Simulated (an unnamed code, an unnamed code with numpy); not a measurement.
# CdTe: photoexcited carriers and the lattice, part 3 of 3

Aim: how do the phonons, stress and gap of CdTe respond when electrons are lifted over the gap?

unnamed code; DFT LDA, scalar-relativistic, plane waves, PAW.

So far, highest frequency (cm⁻¹): step 4 (phonons, excited electrons 0 e/cell) 167.

The database entry behind the starting cell differs from later determinations by our own check (an axis about 1.1 % short against later determinations), so it need not match the best structure at ambient conditions.

## Step 8: Phonons, excited electrons 0.12 e/cell

input.yaml reads:

```yaml
crystal:
  lattice:
    - [0.0, 3.205, 3.205]
    - [3.205, 0.0, 3.205]
    - [3.205, 3.205, 0.0]
  atoms:
    - { symbol: Cd, position: [0.0, 0.0, 0.0] }
    - { symbol: Te, position: [0.75, 0.75, 0.75] }
kpoints:
  mp_grid: { grid: [10, 10, 10] }
hamiltonian:
  xc: lda
scf:
  occupations: { method: fermi_dirac, width: 0.026, conduction_electrons: 0.12 }
  n_extra_bands: 8
output:
  eigenvalues: true
phonons:
  method: fd
  supercell: [2, 2, 2]
  temperatures: { t_max: 1000, t_step: 50 }
  qpath:
    path:
      - [[0.0, 0.0, 0.0], [-0.5, -0.5, 0.0], [-0.375, -0.375, 0.25]]
      - [[-0.375, 0.0, 0.375], [0.0, 0.0, 0.0], [0.0, 0.0, 0.5], [-0.5, -0.25, 0.25], [-0.5, -0.5, 0.0]]
    npoints: 10
```

The run is started by

```
dft run input.yaml --threads 4 --pin off --max-ram 8192MiB --backend cpu --events-out ev --progress --plain --runs-dir out
```

Numbers of over 12 decimals in the logs are rounded to 6 here.

What it wrote:

```text
[...]
Crystal: 2 atoms, lattice volume = 65.844 Å³
Basis set: ecut = 420 eV, 1243 PW (Γ)
Bands: 27, of which v1, the nominal top of the filled ones, is band 18 counted from 1 (17 counted from 0)
Symmetry: 24 space group operations
k-points: 47 of 1000 (time reversal used)
[...]
k-point 9: bands = [... 14 lower, -55.4867, -55.4867, -55.4867, -55.4867, -55.4867, -55.4867, -55.4866, -55.4866, ... 194 higher]
[...]
ASR residual: 8.043e-5 → 0.000e0 eV/Å²; symmetrization residual: 1.946e-5 eV/Å²
  largest component of a force at the reference: 2.2e-17 eV/Å
  ASR residual per site (eV/Å²): 8.04e-5 4.71e-5
  Γ frequencies (cm⁻¹): 0.00 0.00 0.00 142.58 142.58 142.58
[...]
[key lines of the parts left out:]
SCF converged after 2 iterations
Free energy (F): -119564.618479 eV
Fermi energy:    8.490911 (holes 7.244932, electrons 9.736890) eV
```

It took 2.4 min on 4 threads of Arm Neoverse V2, shared host; peak memory 4 GiB.

## Step 9: Self-consistent run, excited carriers

input.yaml, the sections that differ from step 8:

```yaml
scf:
  occupations: { method: fermi_dirac, width: 0.026, conduction_electrons: 0.3 }
  n_extra_bands: 8
output:
  forces: true
  stress: true
  eigenvalues: true
  populations: true
# crystal, kpoints, hamiltonian: as in step 8
# phonons: removed
```

What it wrote:

```text
[...]
Crystal: 2 atoms, lattice volume = 65.844 Å³
Basis set: ecut = 420 eV, 1243 PW (Γ)
Bands: 27, of which v1, the nominal top of the filled ones, is band 18 counted from 1 (17 counted from 0)
Symmetry: 24 space group operations
[...]
k-points: 47 of 1000 (time reversal used)
[...]
k-point 2: bands = [... 14 lower, -0.4309, 5.2803, 7.1845, 7.1845, 9.4190, 12.4021, 12.5711, 12.5711, ... 5 higher]
  k-point 46: bands = [... 14 lower, 0.1323, 3.1453, 5.1062, 5.2053, 11.5689, 11.6693, 13.6290, 14.0741, ... 5 higher]
--- Löwdin populations: 2 sites ---
  site symbol       q [e]
     0     Cd     18.9846
     1     Te     16.7686
  spilling = 0.006856 (of n_electrons = 36.000000)
[key lines of the parts left out:]
SCF converged after 9 iterations
Free energy (F): -14945.085404 eV
Fermi energy:    8.401359 (holes 6.954406, electrons 9.848312) eV
P = ⅓ Tr σ = 1.9163 GPa (19.163 kbar)
```

Elapsed: 2.5 s, on 4 threads; peak memory 0.46 GiB; 9.3 s of CPU time.

## Step 10: Phonons, excited electrons 0.3 e/cell

input.yaml, the sections that differ from step 9:

```yaml
output:
  eigenvalues: true
phonons:
  method: fd
  supercell: [2, 2, 2]
  temperatures: { t_max: 1000, t_step: 50 }
  qpath:
    path:
      - [[0.0, 0.0, 0.0], [-0.5, -0.5, 0.0], [-0.375, -0.375, 0.25]]
      - [[-0.375, 0.0, 0.375], [0.0, 0.0, 0.0], [0.0, 0.0, 0.5], [-0.5, -0.25, 0.25], [-0.5, -0.5, 0.0]]
    npoints: 10
# crystal, kpoints, hamiltonian, scf: as in step 9
```

What it wrote:

```text
[...]
Crystal: 2 atoms, lattice volume = 65.844 Å³
Basis set: ecut = 420 eV, 1243 PW (Γ)
Bands: 27, of which v1, the nominal top of the filled ones, is band 18 counted from 1 (17 counted from 0)
Symmetry: 24 space group operations
k-points: 47 of 1000 (time reversal used)
[...]
Γ frequencies (cm⁻¹): 0.00 0.00 0.00 134.13 134.13 134.13
[...]
zero-point energy: 0.033041 eV/cell   skipped modes (ω ≤ 0): 36, of them read as no rigid motion or as one in doubt: 33 (1.193e-1 modes/cell left out, lowest -9.12 cm⁻¹)   left out of the sums: 2.00e-2 of the cell's modes: C_V's classical limit lies that fraction below 3 k_B per atom; for a crystal, a wire or a layer, F and S can be off by more, and a phonons.interpolated_qmesh denser along its periods is the remedy for the sampling
[key lines of the parts left out:]
SCF converged after 2 iterations
Free energy (F): -119560.683236 eV
Fermi energy:    8.401337 (holes 6.954379, electrons 9.848294) eV
```

Run time: 2.8 min. Hardware: 4 threads; peak memory 4 GiB.

## Step 11: The series

This step: DFT LDA, scalar-relativistic, plane waves, PAW (unnamed code with numpy post-processing).

At the cell of the ground state; adiabatic phonons, no LO-TO term. Series, by row:

```csv
x electrons a cell held in the conduction bands (e/cell),carriers (cm^-3),pressure change (GPa),gap between the band sets (eV),Fermi level - valence top (eV),largest force component (eV/Å),highest Γ mode (cm⁻¹),lowest optical Γ mode (cm⁻¹),lowest mode off Γ (cm⁻¹)
0,0,-0.001,0.6117,-,0,147.9,147.9,28.8
0.04,6.07e20,0.235,0.6225,-,0,144,144,28.2
0.12,1.82e21,0.713,0.645,-,0,142.6,142.6,26.2
0.3,4.56e21,1.945,0.6914,-,0,134.1,134.1,11.1
```

Frequency against x electrons a cell held in the conduction bands:

```csv
x electrons a cell held in the conduction bands (e/cell),highest Γ mode (cm⁻¹),lowest optical Γ mode (cm⁻¹),lowest mode off Γ (cm⁻¹)
0.000,148,148,28.8
0.040,144,144,28.2
0.120,143,143,26.2
0.300,134,134,11.1
```

## Step 12: Summary of results

```json
{"x electrons a cell held in the conduction bands (e/cell), first and last": "0 and 0.3", "carriers (cm^-3), first and last": "0 and 4.56e21", "pressure change (GPa), first and last": "-0.001 and 1.945", "gap between the band sets (eV), first and last": "0.6117 and 0.6914", "highest Γ mode (cm⁻¹), first and last": "147.9 and 134.1", "lowest optical Γ mode (cm⁻¹), first and last": "147.9 and 134.1", "lowest mode off Γ (cm⁻¹), first and last": "28.8 and 11.1"}
```

**Reading.** With 0.3 excited electrons a cell the highest zone-centre frequency falls by 9.3 %. The highest zone-centre frequency goes from 148 to 134 cm⁻¹ at the last point. The lowest frequency off the zone centre on the q-mesh goes from 29 to 11 cm⁻¹ at the last point. At the last point the carriers raise the mean pressure on the clamped cell by 1.9 GPa. Frequencies are ranked by size, not followed by pattern, so where modes cross a single mode can soften far more than these figures show. The ions stay at their ground-state places. The gap column is the Kohn–Sham value and leaves out the change in screened exchange among the carriers. Electrons and holes keep separate Fermi levels, as after a light pulse and before recombination. Spin–orbit coupling is left out, which can shift and split bands of the heavier elements.

[Launcher and loader lines and one remark on files are left out of these logs.]

[Logs are printed without paths, hosts, clocks, repeated set-up lines and the standing remarks that a program may print on its own settings, such as how far it seeks lower states.]

[Hosts, paths, dates, database ids (printed as entryN), source tags and the programs' standing remarks are cut or masked in the printed files.]
